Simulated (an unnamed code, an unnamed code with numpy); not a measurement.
# ZnSe (Stilleite): Seebeck coefficient, 300 K against p-type doping, fitted and tested on a withheld row

System: ZnSe (Stilleite), 1 Zn and 1 Se in the cell, space group F-43m. Cell as run: a = 4.008, b = 4.008, c = 4.008 Å, angles 60.0, 60.0, 60.0°, 2 atoms. From the study “ZnSe (Stilleite): band edges, effective masses and transport”.

Method: DFT LDA, scalar-relativistic, plane waves, norm-conserving pseudopotentials (unnamed code). Settings shared by all rows: cutoff 1170.09 eV, Gaussian occupations. The valence top is 3-fold degenerate, so holes have several branches whose masses depend on direction. Spin–orbit coupling, left out here, would split a branch off, which lowers the hole density of states and the p-type Seebeck coefficient. Semilocal functionals usually give gaps that are too small, and light masses that are too light along with them. Spin–orbit coupling is left out, which can shift and split bands of the heavier elements. The cell is held at the given size, where this functional leaves a pressure of -3.4 GPa; gaps, masses and elastic constants belong to that cell.

Boltzmann transport in rigid bands with a constant relaxation time, without phonon drag. Mean of the diagonal.

Results; the value marked ? is withheld:

```tsv
p-type doping (cm⁻³)	Seebeck coefficient, 300 K (μV/K)
1.000e17	789.4
1.000e18	?
3.000e18	496.7
1.000e19	393.9
3.000e19	301.7
1.000e20	204.7
3.000e20	121.7
1.000e21	55.0
```

Q: What Seebeck coefficient, 300 K should the row at p-type doping = 1.000e18 cm⁻³ hold? Fit a suitable law to the other rows.

**Law.** For a non-degenerate semiconductor the Seebeck coefficient moves by (k/e) ln 10 = 198 μV/K for each decade of carriers, a straight line in log10 n. Only rows with |S| over 200 μV/K (a picked bound, near the onset of degeneracy) and past any maximum of |S| are used. In symbols, S = c0 + c1 log10 n, with Seebeck coefficient, 300 K in μV/K.

**Fit.** Least squares on 5 rows: the means are 18.7908 for log10 n and 437.28 for the value; the sums about the means are Sxx = 5.28223 and Sxy = -1032.57. So c1 = Sxy/Sxx = -195.479 and c0 = 437.28 − c1 × 18.7908 = 4110.5.

```tsv
p-type doping (cm⁻³)	log10 n	computed	fit	computed − fit
1.000e17	17	789.4	787.36	2.04
3.000e18	18.477	496.7	498.63	-1.93
1.000e19	19	393.9	396.40	-2.50
3.000e19	19.477	301.7	303.16	-1.46
1.000e20	20	204.7	200.92	3.78
```

The slope is -195 μV/K a decade, 99 % of the non-degenerate 198.

**Prediction.** At p-type doping = 1.000e18 cm⁻³, log10 n = 18, so the law predicts 591.88 μV/K. The computed value is 591.1 μV/K, 0.78 below the prediction (0.1 % of it). The row lies between fitted rows, so this is an interpolation. The miss is smaller than the rms residual of the fit, 2.47.

Measured cost of this study's runs, whether or not they are used above (unnamed code, LDA, ZnSe, 2 atoms, cutoff 1170.1 eV), all on 4 threads of Intel Xeon at 2.70GHz, shared host:

| run | k-mesh | dense mesh | wall time |
| --- | --- | --- | --- |
| SCF | 6×6×6 | – | 1.8 s |
| SCF | 8×8×8 | – | 6.6 s |
| SCF, dense-mesh levels and bands, from a saved state | 8×8×8 | 16×16×16 | 18 s |
| SCF and states at listed k-points, from a saved state | 8×8×8 | – | 13 s |

[Launcher and loader lines and one remark on files are left out of these logs.]

[Logs are printed without paths, hosts, clocks, repeated set-up lines and the standing remarks that a program may print on its own settings, such as how far it seeks lower states.]

[Hosts, paths, dates, database ids (printed as entryN), source tags and the programs' standing remarks are cut or masked in the printed files.]
